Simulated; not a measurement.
Entries from a set of simulations; values are calculated unless marked as measured. Some values are withheld and marked by numbers in brackets.

```
The (111) face of fcc Au (6-atom slab): surface electronic structure
1.0
     2.87792    0.00000    0.00000
     1.43896    2.49236    0.00000
     0.00000    0.00000   27.74908
Au
6
Direct
  0.00000 0.00000 0.71312
  0.33333 0.33333 0.62696
  0.66667 0.66667 0.54234
  0.00000 0.00000 0.45766
  0.33333 0.33333 0.37304
  0.66667 0.66667 0.28688
# method: DFT, PBEsol, plane-wave PAW, scalar-relativistic; PAW set soft_1
# program: unnamed code
# settings of one run: cutoff 420 eV, 18×18×1 k-mesh, Fermi-Dirac occupations, smearing width 0.05 eV, photon energies (21.2, 40.8, 1253.6, 1486.7, 8047.8) eV, gaussian fwhm 0.35 eV, lorentzian fwhm at zero 0.1 eV, sample temperature 300 K, light unpolarised, analyser angle 45 deg from the beam (unpolarised) or the polarisation (linear), emission gaussian fwhm 0.2 eV, DOS method Gaussian, spectral half width 0.15 eV, supercell matrix ([1, 0, 0], [0, 1, 0], [0, 0, 1]), paw, PAW set soft 1
# cost: 2 runs, 17 s in all on 8 threads of Arm Neoverse V1, shared host (the runs of this entry)
# notes: The program’s warnings: xc potential rough in thin density. Spin–orbit coupling is left out, which matters for the heavy atoms here.
# work function: [1]
# states held at the top: -1.38 eV at M (49 % on each face); -1.38 eV at M (50 % on each face); -2.07 eV at Γ (48 % on each face)
# Au 5d centre of the filled part above −10 eV, from the plotted curve, layer 1: -3.59 eV
# Au 5d centre of the filled part above −10 eV, from the plotted curve, layer 3: -4.10 eV
# Au 5d centre of the filled part above −10 eV, from the plotted curve, middle: -4.10 eV
```

Fill in the bracketed values.

[1] work function (Au): 5.34 eV. The Fermi level of the (111) face of fcc Au (6-atom slab) lies 5.34 eV below the vacuum.

[Logs are printed without paths, hosts, clocks, repeated set-up lines and the standing remarks that a program may print on its own settings, such as how far it seeks lower states.]

[Hosts, paths, dates, database ids (printed as entryN), source tags and the programs' standing remarks are cut or masked in the printed files.]

[Maps of the electrostatic potential energy from the program leave out the sawtooth potential of an applied field or a dipole correction, so their vacuum need not be flat; work functions include it.]
